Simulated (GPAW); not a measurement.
Consider Ti3AlN (Pm-3m).

```
Ti Al N
1.0
     4.11701    0.00000    0.00000
     0.00000    4.11701    0.00000
     0.00000    0.00000    4.11701
Ti Al N
3 1 1
Direct
  0.00000 0.50000 0.50000
  0.50000 0.50000 0.00000
  0.50000 0.00000 0.50000
  0.00000 0.00000 0.00000
  0.50000 0.50000 0.50000
```

Absorber: atom 1, with 2 N at 2.06 Å (linear, site symmetry 4/mmm). Method: GPAW, LDA, excited-electron core hole (neutral cell), 20-atom cell with 7.1 Å between holes, 5×5×5 k points, dipole transitions, Gaussian full width 0.94 eV up to 4 eV, rising linearly to 3.5 eV at 25 eV.

What does the Ti K edge look like?

Main maxima up to 30 eV above the zero (height): 0.4 eV (0.46), 5.0 eV (0.65), 7.7 eV (1.23), 13.0 eV (1.71), 17.9 eV (1.61) and 24.3 eV (1.18). A K edge sees empty p states, which here mix into the lowest empty bands, so that weight starts at the zero. The total-energy difference is 4969.75 eV. One term is added: -22.68 eV, since the hole is spin-paired here and a spin-polarised one costs that much less in the free atom (computed apart). The photon energy is then 4947.07 eV. The tabulated edge of the element is 4966 eV. The functional leaves an error in such absolute values: in the free atom LDA prices this hole 13.2 eV below PBE (computed apart), and PBE is itself good to a few eV.

The Ti K spectrum (energy from the lowest empty level; intensity scaled to a mean of 1 over the first 20 eV):

```
E (eV)  intensity
 -2.00       0.00
 -1.25       0.00
 -0.50       0.09
  0.25       0.45
  1.00       0.36
  1.75       0.38
  2.50       0.28
  3.25       0.29
  4.00       0.43
  4.75       0.63
  5.50       0.61
  6.25       0.64
  7.00       1.04
  7.75       1.22
  8.50       0.94
  9.25       0.66
 10.00       0.67
 10.75       0.87
 11.50       1.22
 12.25       1.56
 13.00       1.71
 13.75       1.61
 14.50       1.40
 15.25       1.28
 16.00       1.32
 16.75       1.46
 17.50       1.59
 18.25       1.60
 19.00       1.46
 19.75       1.27
 20.50       1.15
 21.25       1.13
 22.00       1.15
 22.75       1.17
 23.50       1.18
 24.25       1.18
 25.00       1.17
 25.75       1.14
 26.50       1.09
 27.25       1.04
 28.00       1.00
 28.75       0.98
 29.50       0.97
 30.25       0.98
 31.00       1.01
 31.75       1.03
```

Quadrupole 1s→3d transitions, which feed the pre-edge, are not in the dipole spectrum. The structure is a computed Materials Project entry and may be a hypothetical form.

Run times and hardware (GPAW, LDA, Ti3AlN, cutoff 500 eV), all on 4 MPI ranks of Arm Neoverse V2, shared host:

| run | atoms | k-mesh | spectrum's k-mesh | empty bands | core hole | wall time |
| --- | --- | --- | --- | --- | --- | --- |
| SCF | 5 | 6×6×6 | – | – | – | 19 s |
| core-level spectrum | 20 | 4×4×4 | 5×5×5 | 229 | XCH | 14 min |

[Banner, clock and machine lines of the logs are left out without a mark of their own.]

[Logs are printed without paths, hosts, clocks, repeated set-up lines and the standing remarks that a program may print on its own settings, such as how far it seeks lower states.]

[Hosts, paths, dates, database ids (printed as entryN), source tags and the programs' standing remarks are cut or masked in the printed files.]

[Lists of maxima count a maximum above −3 eV only where it reaches 4 % of the highest in the window and stands out from its surroundings by 2 % of it (1.5 % where it reaches 55 %); shoulders and weaker maxima are passed over, and of the rest the first, up to two pre-edge ones and the few strongest are named.]
